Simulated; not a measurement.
# Al (Fm-3m): ballistic conductance, part 2 of 2

Wanted: the ballistic conductance of Al (Fm-3m) along low-index directions, as a figure of merit for narrow wires.

unnamed code; plane-wave DFT, r2SCAN, PAW files; ballistic transport by layer matching (Landauer), zero bias.

So far, lead conductance per cell (G₀): step 3 (current along the normal of (100)) 1.56.

## (7) Sums over the Fermi surface

This step: plane-wave DFT, r2SCAN, PAW files; ballistic transport by layer matching (Landauer), zero bias; Drude sums at 300 K from the states by energy.

Numbers from this step:

* neutral level: 0.01537 eV from the run's Fermi level
* DOS at the Fermi level: 0.3868 states/eV a cell
* DOS at the Fermi level per atom: 0.3868 states/eV an atom
* plasma energies: 12.38, 12.38, 12.38 eV
* r.m.s. Fermi speed: 1587339 m/s
* resistivity × relaxation time, principal values: 3.19e-22, 3.19e-22, 3.19e-22 Ω m s
* resistivity × relaxation time: 3.19e-22 Ω m s

Conductivity over relaxation time, 300 K, Cartesian axes of the cell (S/(m s)):

```
3134610000000000196608                   3132                   3132
                  3132 3134610000000000196608                  -3132
                  3132                  -3132 3134610000000000196608
```

Table of density of states, thermal kernel of 300 K by energy, zero at the neutral level; read off at these points:

energy (eV), density of states, thermal kernel of 300 K (states/eV a cell) and a bar from the least value:
```
    -1.50      0.348 #######
    -1.40      0.355 ##########
    -1.35      0.358 ###########
    -1.25      0.364 ##############
    -1.20      0.367 ################
    -1.10      0.376 ####################
    -1.00      0.388 #########################
    -0.95      0.386 ########################
    -0.85      0.378 #####################
    -0.75      0.369 ################
    -0.70      0.364 ##############
    -0.60      0.354 ##########
    -0.55      0.349 ########
    -0.45      0.339 ###
    -0.35      0.333 
    -0.30      0.338 ###
    -0.20      0.351 ########
    -0.10      0.365 ###############
    -0.05      0.376 ####################
     0.00      0.387 #########################
     0.05      0.392 ###########################
     0.10      0.394 ############################
     0.20      0.396 #############################
     0.30      0.397 #############################
     0.35      0.397 ##############################
     0.45      0.398 ##############################
     0.55      0.398 ##############################
     0.60      0.398 ##############################
     0.65      0.398 ##############################
     0.70      0.398 ##############################
     0.75      0.398 ##############################
     0.85      0.398 ##############################
     0.95      0.397 ##############################
     1.00      0.397 #############################
     1.10      0.396 #############################
     1.20      0.395 #############################
     1.25      0.395 ############################
     1.35      0.394 ############################
     1.40      0.393 ############################
     1.50      0.397 #############################
```

Table of squared plasma energy, xx = yy = zz by chemical potential, zero at the neutral level:

chemical potential (eV), squared plasma energy, xx = yy = zz (eV²) and a bar from the least value:
```
    -1.50        136 
    -1.40        139 #
    -1.35        141 ##
    -1.25        144 ####
    -1.20        145 ####
    -1.10        148 ######
    -1.00        150 #######
    -0.95        151 #######
    -0.85        152 ########
    -0.75        153 ########
    -0.70        153 ########
    -0.60        152 ########
    -0.55        152 ########
    -0.45        150 #######
    -0.35        149 ######
    -0.30        148 ######
    -0.20        148 ######
    -0.10        150 #######
    -0.05        151 ########
     0.00        153 #########
     0.05        156 ##########
     0.10        158 ###########
     0.20        162 #############
     0.30        166 ###############
     0.35        167 ################
     0.45        171 #################
     0.55        174 ###################
     0.60        176 ####################
     0.70        178 #####################
     0.75        180 ######################
     0.85        182 #######################
     0.95        185 ########################
     1.00        186 #########################
     1.10        188 ##########################
     1.20        190 ###########################
     1.25        191 ############################
     1.35        193 #############################
     1.40        194 #############################
     1.50        196 ##############################
```

The last column is rho x lambda for a spherical Fermi surface alone. Sharvin, by row:

```
   run  G per area (S/m²)  0.75 / (G per area) (Ω m²)
hkl100            1.47e15                    5.10e-16
hkl110            1.37e15                    5.48e-16
hkl111            1.39e15                    5.38e-16
hkl211            1.42e15                    5.29e-16
```

## (8) Results

| Item | Value |
| --- | --- |
| Sharvin conductance along the normal of (100) | 1.5e15 S/m² |
| Sharvin conductance along the normal of (110) | 1.4e15 S/m² |
| Sharvin conductance along the normal of (111) | 1.4e15 S/m² |
| Sharvin conductance along the normal of (211) | 1.4e15 S/m² |
| DOS at the Fermi level per atom | 0.387 states/eV an atom |
| r.m.s. Fermi speed | 1.6e6 m/s |
| resistivity × relaxation time | 3.2e-22 Ω m s |

**Reading.** Al (Fm-3m) conducts ballistically at 1.4 to 1.5×10¹⁵ S/m², above copper's free-electron value, G0 k_F²/4π = 1.14×10¹⁵ S/m² for k_F = 1.36 Å⁻¹. The mean over these directions is 1.4×10¹⁵ S/m²; for a spherical Fermi surface 3/(4 G/A) would give ρλ = 5.3×10⁻¹⁶ Ω m², and narrow wires want a small ρλ. The best direction conducts 7.5 % more than the worst; with an error estimate of up to 6.8 % on each value, that isn't resolved. With the measured resistivity, 2.733 µΩ cm at 300 K (CRC Handbook of Chemistry and Physics, 84th ed., 2003, Electrical Resistivity of Pure Metals), ρτ gives a relaxation time of 12 fs and a mean free path near 19 nm. A ballistic conductance counts channels; it says nothing of how often electrons scatter. 1 further run is left out: refused by the program, or repeats without effect or without named leads.

Wall times in the study that this comes from, which may hold more runs than are used here (r2SCAN, Al, cutoff 500 eV), all on 2 threads of AMD EPYC 9R45 (Zen 5), shared host:

| run | atoms | k-mesh | wall time |
| --- | --- | --- | --- |
| SCF, DOS and states by energy | 1 | 17×17×17 | 22 s |
| SCF and transmission | 2 | 14×14×10 | 27 s |
| SCF and transmission | 2 | 14×10×14 | 57 s |
| SCF and transmission | 3 | 16×16×6 | 26 s |
| SCF and transmission | 6 | 6×14×8 | 4.3 min |

[Logs are printed without paths, hosts, clocks, repeated set-up lines and the standing remarks that a program may print on its own settings, such as how far it seeks lower states.]

[Hosts, paths, dates, database ids (printed as entryN), source tags and the programs' standing remarks are cut or masked in the printed files.]
